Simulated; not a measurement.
# BaCu2SnS4 (P3_121): a sound gap and some common mistakes

A sound r2SCAN run on BaCu2SnS4 (P3_121) is set beside faulty ones.

Program: an electronic-structure code. Level of theory: DFT, r2SCAN, plane waves, PAW. Results are calculated unless marked as measured.

In doubt: too few empty bands were carried (step 3), so the values of those runs are not to be relied on.

## (1) Set-up

It takes space group P3_121 (No. 152, trigonal). The conventional cell has a = 6.437 Å, b = 6.437 Å, c = 15.831 Å, α = 90.00°, β = 90.00°, γ = 120.00°. Nearest to Ba lie 8 S at 3.23 to 3.34 Å. Nearest to Cu lie 4 S at 2.33 to 2.39 Å. Nearest to Sn lie 4 S at 2.45 to 2.46 Å. Nearest to S lie 2 Cu at 2.33 to 2.37 Å and 1 Sn at 2.46 Å and 2 Ba at 3.23 to 3.24 Å. Nearest to S lie 2 Cu at 2.33 to 2.39 Å and 1 Sn at 2.45 Å and 2 Ba at 3.26 to 3.34 Å. Farther neighbours and most contacts between anions are not listed.

The cell and positions are those that the Materials Project relaxed with its own functionals (PBE, PBE+U or r2SCAN), kept fixed. In the band run's own cell and settings the largest force is 0.18 eV/Å. Spin-orbit coupling is left out unless a step names it. The default PAW set here is soft_2. Its files were made with PBE.

## (2) The sound run: r2SCAN bands

The cheap functional maps the bands first; the places of the edges decide which points the dearer methods must see.

Input file input.yaml:

```yaml
crystal:
  lattice:
    - [6.4365004231, 0.0, 0.0]
    - [-3.2182502115, 5.5741728779, 0.0]
    - [0.0, 0.0, 15.830995]
  atoms:
    - { symbol: Ba, position: [0.426402, 0.426402, 0.5] }
    - { symbol: Ba, position: [0.0, 0.573598, 0.16666667] }
    - { symbol: Ba, position: [0.573598, 0.0, 0.83333333] }
    - { symbol: Cu, position: [0.369782, 0.43384, 0.745199] }
    - { symbol: Cu, position: [0.935942, 0.56616, 0.92146767] }
    - { symbol: Cu, position: [0.43384, 0.369782, 0.254801] }
    - { symbol: Cu, position: [0.064058, 0.630218, 0.41186567] }
    - { symbol: Cu, position: [0.56616, 0.935942, 0.07853233] }
    - { symbol: Cu, position: [0.630218, 0.064058, 0.58813433] }
    - { symbol: Sn, position: [0.704992, 0.0, 0.33333333] }
    - { symbol: Sn, position: [0.0, 0.704992, 0.66666667] }
    - { symbol: Sn, position: [0.295008, 0.295008, 0.0] }
    - { symbol: S, position: [0.765195, 0.65191, 0.335819] }
    - { symbol: S, position: [0.886715, 0.234805, 0.00248567] }
    - { symbol: S, position: [0.34809, 0.113285, 0.66915233] }
    - { symbol: S, position: [0.113285, 0.34809, 0.33084767] }
    - { symbol: S, position: [0.234805, 0.886715, 0.99751433] }
    - { symbol: S, position: [0.65191, 0.765195, 0.664181] }
    - { symbol: S, position: [0.939587, 0.440447, 0.54641] }
    - { symbol: S, position: [0.50086, 0.060413, 0.21307667] }
    - { symbol: S, position: [0.060413, 0.50086, 0.78692333] }
    - { symbol: S, position: [0.440447, 0.939587, 0.45359] }
    - { symbol: S, position: [0.49914, 0.559553, 0.12025667] }
    - { symbol: S, position: [0.559553, 0.49914, 0.87974333] }
kpoints:
  mp_grid: { grid: [6, 6, 2] }
  band_path:
    path:
      - [[0.0, 0.0, 0.0], [0.5, 0.0, 0.0], [0.33333333, 0.33333333, 0.0], [0.0, 0.0, 0.0], [0.0, 0.0, 0.5], [0.5, 0.0, 0.5], [0.33333333, 0.33333333, 0.5], [0.0, 0.0, 0.5]]
      - [[0.5, 0.0, 0.5], [0.5, 0.0, 0.0]]
      - [[0.33333333, 0.33333333, 0.5], [0.33333333, 0.33333333, 0.0]]
    npoints: 10
hamiltonian:
  xc: r2scan
scf:
  occupations: { method: fermi_dirac, width: 0.02 }
  n_extra_bands: 12
output:
  eigenvalues: true
  forces: true
  stress: true
  write_density: true
  write_potential: true
  elf: true
  volumetric_format: npy
```

Command:

```console
$ dft run input.yaml --threads 3 --pin off --max-ram 92160MiB --backend cuda --events-out ev --progress --plain --runs-dir out --devices 1 --max-vram 13GiB
```

Numbers of over 12 decimals in the logs are rounded to 6 here.

Output:

```text
scf.n_extra_bands = 12 over 129 filled bands (N_el = 258.0): the run solves 141 bands
GPUs: using 1 of 1 available (devices: 1).
Engine: dft, x86_64-unknown-linux-gnu
Pseudopotentials: kind: paw
Pseudopotential: Ba, paw, valence charge 10, recommended cutoff 500 eV (meta_gga), Ba.paw
Pseudopotential: Cu, paw, valence charge 19, recommended cutoff 500 eV (meta_gga), Cu.paw
Pseudopotential: Sn, paw, valence charge 14, recommended cutoff 500 eV (meta_gga), Sn.paw
Pseudopotential: S, paw, valence charge 6, recommended cutoff 500 eV (meta_gga), S.paw
Functional definition: r2SCAN
  parameter k0 = 0.174
  parameter k1 = 0.065
  parameter a1 = 4.9479
  exchange = r2scan_x(k0 = k0, k1 = k1, a1 = a1)
  correlation = r2scan_c
device memory: the entry about to start is reckoned to put 7.9 GiB on a device that reports 39.4 GiB free (of which the cap on the GPU budget leaves the run 13.0 GiB)
GPU FFT provider: cuFFT
GPU libraries: cuBLAS 13.8.2, cuFFT 12.4.0, cuSOLVER 12.3.4
Crystal: 24 atoms, lattice volume = 567.987 Å³
Basis set: ecut = 500 eV, 14439 PW (Γ), exchange–correlation on 192×192×480 points (64 copies of the dense FFT grid, shifted against one another)
Bands: 141, of which v1, the nominal top of the filled ones, is band 129 counted from 1 (128 counted from 0)
Symmetry: 6 space group operations
Space group: P3121 (ITA 152), of the structure as read, at distance tolerance 8.3e-5 Å
k-points: 14 of 72 (time reversal used)
Non-local potential: Ba, projectors of the file, l = 0: 3, l = 1: 2, l = 2: 2, l = 3: 2
Non-local potential: Cu, projectors of the file, l = 0: 3, l = 1: 2, l = 2: 3, l = 3: 1
Non-local potential: Sn, projectors of the file, l = 0: 2, l = 1: 2, l = 2: 2, l = 3: 2
Non-local potential: S, projectors of the file, l = 0: 2, l = 1: 2, l = 2: 2
PAW form: soft (Blöchl's): semilocal exchange-correlation on the pseudo side does not see the compensation charge
PAW frozen core: Ba, regenerated for the run's functional (the file was generated under x = pbe(κ = 0.804, μ = 0.219515), c = pbe(β = 0.066725))
PAW frozen core: Cu, regenerated for the run's functional (the file was generated under x = pbe(κ = 0.804, μ = 0.219515), c = pbe(β = 0.066725))
PAW frozen core: Sn, regenerated for the run's functional (the file was generated under x = pbe(κ = 0.804, μ = 0.219515), c = pbe(β = 0.066725))
PAW frozen core: S, regenerated for the run's functional (the file was generated under x = pbe(κ = 0.804, μ = 0.219515), c = pbe(β = 0.066725))
PAW one-centre angular grid: Ba, 302 points (default); XC on 160 Gauss nodes
PAW one-centre angular grid: Cu, 590 points (default); XC on 160 Gauss nodes
PAW one-centre angular grid: Sn, 590 points (default); XC on 249 of its mesh's 2787 points in the sphere
[...]
SCF iter   8: F=—  HF=-86689.690630 eV  |F-HF|=—  |Δ(HF+E_count)|=   1.45e-3  Δρ=8.76e-6  dr2=6.29e-7  dr2_τ=2.45e-8  ethr=2.09e-8  ⟨swp⟩=2.0  Hψ=2762  notcnv=0  defer=82
SCF iter   9: F=-86689.690630 eV  HF=-86689.690630 eV  |F-HF|=8.53e-9  |Δ(HF+E_count)|=   9.68e-8  Δρ=1.92e-6  dr2=3.89e-8  dr2_τ=8.31e-10  ethr=3.88e-11  ⟨swp⟩=18.0  Hψ=26587  notcnv=0
SCF 1 converged in 9 iterations: F = -86689.690630 eV  dr2 = 3.89e-8
[...]
device memory: the entry about to start is reckoned to put 7.7 GiB on a device that reports 51.3 GiB free (of which the cap on the GPU budget leaves the run 13.0 GiB)
NSCF: frozen V_eff on 93 k-points
SCF converged after 9 iterations
Free energy (F): -86689.690630 eV
Harris-Foulkes:  -86689.690630 eV  (|F-HF|=8.53e-9)
Internal energy: -86689.690630 eV  (E = F + TS)
E sigma→0 (E₀):  -86689.690630 eV
Fermi energy:    7.900688 eV
--- Per-component energies (eV) ---
  E_band       = -3783.016617
  E_kinetic    = 4143.681808
  E_local      = -43275.955144  (includes V_loc(G=0)·N_el)
  E_nonlocal   = 2843.879542
  E_hartree    = 19651.565949
  E_xc         = -3188.215831
  E_vxc        = -2620.780254  (∫ρ·V_xc dr)
  E_paw        = -45680.930221  (= ΣΔE_a)
  E_vpaw       = -4322.662619  (= ΣTr[D̂ρ^β])
  E_aug_tail   = 0.000902  (compensation charges beyond the density's cutoff)
  E_vtau       = 145.692196  (kinetic-family band-sum trace: ∫τ·v_τ [+ j·A + Jᵃ·Aᵃ] dr)
  E_ewald      = -21183.010994
  E_core_change = -0.706642  (= ΣΔE_core)
  E_smearing   = -0.000000  (= −TS)
  E_closure    = 0.000000  (closes the sum)
  Σ components = -86689.690630   (vs F -86689.690630, Δ=0.00e0)
--- Forces (eV/Å), atoms counted from 1 ---
  atom   1  Ba     0.00042310     0.00073283     0.00000000
  atom   2  Ba     0.00042310    -0.00073283     0.00000000
  atom   3  Ba    -0.00084620     0.00000000     0.00000000
  atom   4  Cu     0.00055683     0.01513538     0.00363317
  atom   5  Cu     0.00055683    -0.01513538    -0.00363317
  atom   6  Cu     0.01282921     0.00804992    -0.00363317
  atom   7  Cu     0.01282921    -0.00804992     0.00363317
  atom   8  Cu    -0.01338604    -0.00708546     0.00363317
[...]
atom  21  S     -0.04369689     0.10043793    -0.13787313
  atom  22  S      0.10883024    -0.01237635    -0.13787313
  atom  23  S     -0.06513335    -0.08806158    -0.13787313
  atom  24  S     -0.04369689    -0.10043793     0.13787313
  max |Σ_I F_I| component: 1.04e-16 eV/Å
--- Stress (GPa, compression-positive) ---
       -1.425940      -0.000000      -0.000000
       -0.000000      -1.425940      -0.000000
        0.000000      -0.000000      -1.436482
  P = ⅓ Tr σ = -1.4295 GPa (-14.295 kbar)
--- Band table (eV; the first three rows and the last of 14) ---
  k-point 0: bands = [... 125 lower, 7.1892, 7.3675, 7.5711, 7.5711, 8.2130, 9.1421, 9.1421, 9.7562, ... 8 higher]
  k-point 1: bands = [... 125 lower, 7.4145, 7.4145, 7.4563, 7.5475, 8.7153, 8.7153, 9.2505, 9.6671, ... 8 higher]
  k-point 2: bands = [... 125 lower, 7.1769, 7.2175, 7.3119, 7.4761, 8.6962, 9.1176, 9.1436, 9.9019, ... 8 higher]
  k-point 13: bands = [... 125 lower, 6.9014, 7.0905, 7.2064, 7.2064, 8.8963, 8.8963, 9.3142, 10.1095, ... 8 higher]
```

It took 52 s on 1 × NVIDIA H100 80GB HBM3 (shared by 6 runs) with 3 threads of AMD EPYC 7R13 (Zen 3), shared host; peak memory 2.4 GiB.

Numbers from this step:

```yaml
pressure: -1.429 GPa
filled_bands: 129
gap: 0.6317 eV
valence_top_at: k = (0.000, 0.000, 0.150)
conduction_bottom_at: Γ
least_direct_gap: 0.6419 eV
```

The gap is indirect, with the least direct gap 0.010 eV higher.

## (3) Faulty input 1

Changes to input.yaml since step 2:

```diff
@@ -2,5 +2,5 @@
   lattice:
-    - [6.4365004231, 0.0, 0.0]
-    - [-3.2182502115, 5.5741728779, 0.0]
-    - [0.0, 0.0, 15.830995]
+    - [12.1632228422, 0.0, 0.0]
+    - [-6.081611421, 10.5336599733, 0.0]
+    - [0.0, 0.0, 29.9162444405]
   atoms:
@@ -31,9 +31,3 @@
 kpoints:
-  mp_grid: { grid: [6, 6, 2] }
-  band_path:
-    path:
-      - [[0.0, 0.0, 0.0], [0.5, 0.0, 0.0], [0.33333333, 0.33333333, 0.0], [0.0, 0.0, 0.0], [0.0, 0.0, 0.5], [0.5, 0.0, 0.5], [0.33333333, 0.33333333, 0.5], [0.0, 0.0, 0.5]]
-      - [[0.5, 0.0, 0.5], [0.5, 0.0, 0.0]]
-      - [[0.33333333, 0.33333333, 0.5], [0.33333333, 0.33333333, 0.0]]
-    npoints: 10
+  mp_grid: { grid: [3, 3, 1] }
 hamiltonian:
@@ -41,4 +35,5 @@
 scf:
-  occupations: { method: fermi_dirac, width: 0.02 }
+  occupations: { method: fermi_dirac, width: 0.1 }
   n_extra_bands: 12
+  max_iter: 50
 output:
```

Output:

```text
[...]
GPUs: using 1 of 1 available (devices: 1).
[...]
GPU FFT provider: cuFFT
GPU libraries: cuBLAS 13.8.2, cuFFT 12.4.0, cuSOLVER 12.3.4
Crystal: 24 atoms, lattice volume = 3832.967 Å³
Basis set: ecut = 500 eV, 97273 PW (Γ), exchange–correlation on 360×360×900 points (64 copies of the dense FFT grid, shifted against one another)
Bands: 141, of which v1, the nominal top of the filled ones, is band 129 counted from 1 (128 counted from 0)
Symmetry: 6 space group operations
[...]
k-points: 3 of 9 (time reversal used)
[...]
GPU buffer pool allocated for 1822500 grid points (all kernels)
[...]
SCF iter   1: F=—  HF=-86612.792731 eV  |F-HF|=—  |Δ(HF+E_count)|=         —  Δρ=1.96e-2  dr2=6.94e1  dr2_τ=6.73e-1  ethr=1.77e-3  ⟨swp⟩=5.0  Hψ=1295  notcnv=0
[...]
SCF iter  32: F=-86597.308964 eV  HF=-86597.308964 eV  |F-HF|=4.42e-8  |Δ(HF+E_count)|=   1.17e-7  Δρ=8.45e-7  dr2=9.32e-8  dr2_τ=1.23e-9  ethr=3.88e-11  ⟨swp⟩=32.3  Hψ=9220  notcnv=0
WARN: the bands leave out some 2.305e-1 electrons a cell, over the threshold 1e-3 (by scf.eigensolver.empty_state_threshold): the first level above them, at -2.3255 eV, would hold 4.895e-2 of 2 at k-index 1, k = (0.0000, 0.3333, 0.0000) — raise scf.n_extra_bands (try 155 bands in all)
SCF 1 converged in 32 iterations: F = -86597.308964 eV  dr2 = 9.32e-8
[...]
WARN: The output density's exchange-correlation potential varies sharply where the density is thin. Do not read a vacuum level from v_tot or v_xc, or from such a field of the output density. On a cell that repeats whose density bears no net charge and no dipole along the vacuum's axis use v_es (v_loc + v_h of the components); under efield.dipole_correction with no amplitude use v_es + v_field, which holds any externa [...]
SCF converged after 32 iterations
Free energy (F): -86597.308964 eV
[...]
Internal energy: -86594.986533 eV  (E = F + TS)
E sigma→0 (E₀):  -86596.147748 eV
Entropy (-TS):   -2.322431 eV (-96.768 meV/atom)
Fermi energy:    -2.694065 eV
[...]
--- Forces (eV/Å), atoms counted from 1 ---
  atom   1  Ba     0.02752309     0.04767139     0.00000000
  atom   2  Ba     0.02752309    -0.04767139     0.00000000
  atom   3  Ba    -0.05504618     0.00000000    -0.00000000
  atom   4  Cu     0.01127854     0.07466871     0.00814600
  atom   5  Cu     0.01127854    -0.07466871    -0.00814600
  atom   6  Cu     0.05902573     0.04710186    -0.00814600
  atom   7  Cu     0.05902573    -0.04710186     0.00814600
  atom   8  Cu    -0.07030427    -0.02756685     0.00814600
[...]
atom  21  S     -0.04391552     0.21178730    -0.19729412
  atom  22  S      0.20537094    -0.06786169    -0.19729412
  atom  23  S     -0.16145542    -0.14392561    -0.19729412
  atom  24  S     -0.04391552    -0.21178730     0.19729412
  max |Σ_I F_I| component: 2.78e-17 eV/Å
--- Stress (GPa, compression-positive) ---
       -1.261386       0.000000      -0.000000
        0.000000      -1.261386      -0.000000
       -0.000000      -0.000000      -1.317758
  P = ⅓ Tr σ = -1.2802 GPa (-12.802 kbar)
--- Band table (eV) ---
  k-point 0: bands = [... 125 lower, -2.8554, -2.8532, -2.8532, -2.8517, -2.8499, -2.8499, -2.8488, -2.4529, ... 8 higher]
  k-point 1: bands = [... 125 lower, -2.8583, -2.8568, -2.8557, -2.8528, -2.8507, -2.8495, -2.8471, -2.4368, ... 8 higher]
  k-point 2: bands = [... 125 lower, -2.8617, -2.8573, -2.8565, -2.8565, -2.8535, -2.8465, -2.8465, -2.4360, ... 8 higher]
```

Run time: 53 s. Hardware: 1 × NVIDIA H100 80GB HBM3 (shared by 6 runs) with 3 threads; peak memory 6.3 GiB; 69 s of CPU time.

It printed:

- Fermi energy: -2.694 eV
- pressure: -1.280 GPa
- gap: -0.001784 eV
- least direct gap: 0.001775 eV

Q: What is the fault?

The run ended normally, though the input holds a fault or crude settings.

The fault: lattice typed in bohr. The numbers were read as ångström, so the cell is 1.89 times too long in every direction and the atoms are nearly free. The gap by band count reads 0.00 eV (the bands overlap) against 0.63 eV.

## (4) Faulty input 2

Changes to input.yaml since step 3:

```diff
@@ -2,5 +2,5 @@
   lattice:
-    - [12.1632228422, 0.0, 0.0]
-    - [-6.081611421, 10.5336599733, 0.0]
-    - [0.0, 0.0, 29.9162444405]
+    - [6.4365004231, 0.0, 0.0]
+    - [-3.2182502115, 5.5741728779, 0.0]
+    - [0.0, 0.0, 15.830995]
   atoms:
@@ -31,3 +31,3 @@
 kpoints:
-  mp_grid: { grid: [3, 3, 1] }
+  mp_grid: { grid: [1, 1, 1] }
 hamiltonian:
@@ -35,5 +35,4 @@
 scf:
-  occupations: { method: fermi_dirac, width: 0.1 }
+  occupations: { method: fermi_dirac, width: 0.02 }
   n_extra_bands: 12
-  max_iter: 50
 output:
@@ -42,5 +41 @@
   stress: true
-  write_density: true
-  write_potential: true
-  elf: true
-  volumetric_format: npy
```

Output:

```text
[...]
GPUs: using 1 of 1 available (devices: 1).
[...]
GPU FFT provider: cuFFT
GPU libraries: cuBLAS 13.8.2, cuFFT 12.4.0, cuSOLVER 12.3.4
Crystal: 24 atoms, lattice volume = 567.987 Å³
Basis set: ecut = 500 eV, 14439 PW (Γ), exchange–correlation on 192×192×480 points (64 copies of the dense FFT grid, shifted against one another)
Bands: 141, of which v1, the nominal top of the filled ones, is band 129 counted from 1 (128 counted from 0)
Symmetry: 6 space group operations
[...]
k-points: 1
[...]
GPU buffer pool allocated for 276480 grid points (all kernels)
GPU transforms: local potential: pruned to the plane-wave sphere, on 45×45×120; band sums: pruned to the plane-wave sphere, on 48×48×120
[...]
SCF iter   1: F=—  HF=-86688.382100 eV  |F-HF|=—  |Δ(HF+E_count)|=         —  Δρ=2.47e-2  dr2=2.42e0  dr2_τ=8.75e-2  ethr=1.77e-3  ⟨swp⟩=7.0  Hψ=614  notcnv=0  defer=2
[...]
SCF iter  10: F=-86688.298260 eV  HF=-86688.298260 eV  |F-HF|=1.53e-9  |Δ(HF+E_count)|=   4.67e-8  Δρ=1.22e-6  dr2=1.11e-8  dr2_τ=5.84e-10  ethr=3.88e-11  ⟨swp⟩=11.0  Hψ=827  notcnv=0
SCF 1 converged in 10 iterations: F = -86688.298260 eV  dr2 = 1.11e-8
[...]
SCF converged after 10 iterations
Free energy (F): -86688.298260 eV
[...]
Internal energy: -86688.298259 eV  (E = F + TS)
E sigma→0 (E₀):  -86688.298260 eV
Entropy (-TS):   -0.000001 eV (-0.000 meV/atom)
Fermi energy:    7.942273 eV
[...]
--- Forces (eV/Å), atoms counted from 1 ---
  atom   1  Ba    -0.11282183    -0.19541315     0.00000000
  atom   2  Ba    -0.11282183     0.19541315     0.00000000
  atom   3  Ba     0.22564366    -0.00000000     0.00000000
  atom   4  Cu     0.17170867    -0.24620071     0.31322529
  atom   5  Cu     0.17170867     0.24620071    -0.31322529
  atom   6  Cu    -0.29907040     0.02560371    -0.31322529
  atom   7  Cu    -0.29907040    -0.02560371     0.31322529
  atom   8  Cu     0.12736173     0.27180442     0.31322529
[...]
atom  21  S     -0.19043783     0.06044539    -0.62253479
  atom  22  S      0.14756615     0.13470131    -0.62253479
  atom  23  S      0.04287167    -0.19514669    -0.62253479
  atom  24  S     -0.19043783    -0.06044539     0.62253479
  max |Σ_I F_I| component: 5.55e-17 eV/Å
--- Stress (GPa, compression-positive) ---
       -1.749981      -0.000000       0.000000
       -0.000000      -1.749981       0.000000
        0.000000      -0.000000       0.090916
  P = ⅓ Tr σ = -1.1363 GPa (-11.363 kbar)
--- Band table (eV) ---
  k-point 0: bands = [... 125 lower, 7.2547, 7.4288, 7.6411, 7.6411, 8.2296, 9.1510, 9.1510, 9.7479, ... 8 higher]
```

It took 8.2 s on 1 × NVIDIA H100 80GB HBM3 (shared by 6 runs) with 3 threads; peak memory 1.1 GiB.

It printed:

| Quantity | Value |
| --- | --- |
| Fermi energy | 7.942 eV |
| pressure | -1.136 GPa |
| gap | 0.5885 eV |
| least direct gap | 0.5885 eV |

**Question.** What is wrong here?

The run ended normally, though the input holds a fault or crude settings.

The fault: gap read at the zone centre alone. One k point gives a poor density, and only the levels at Γ. The gap by band count reads 0.59 eV against 0.63 eV.

(Part 1 of 2 ends here.)

[Paths, hosts, dates, memory and timing lines, banners, echoed tables and standing remarks are left out of the program output.]

[Logs are printed without paths, hosts, clocks, repeated set-up lines and the standing remarks that a program may print on its own settings, such as how far it seeks lower states.]

[Runs of the session that timed out or met a known fault of the program may be left out.]

[Cells called generated may have been cut or substituted from an entry of the Crystallography Open Database or the Materials Project.]

[Hosts, paths, dates, database ids (printed as entryN), source tags and the programs' standing remarks are cut or masked in the printed files.]
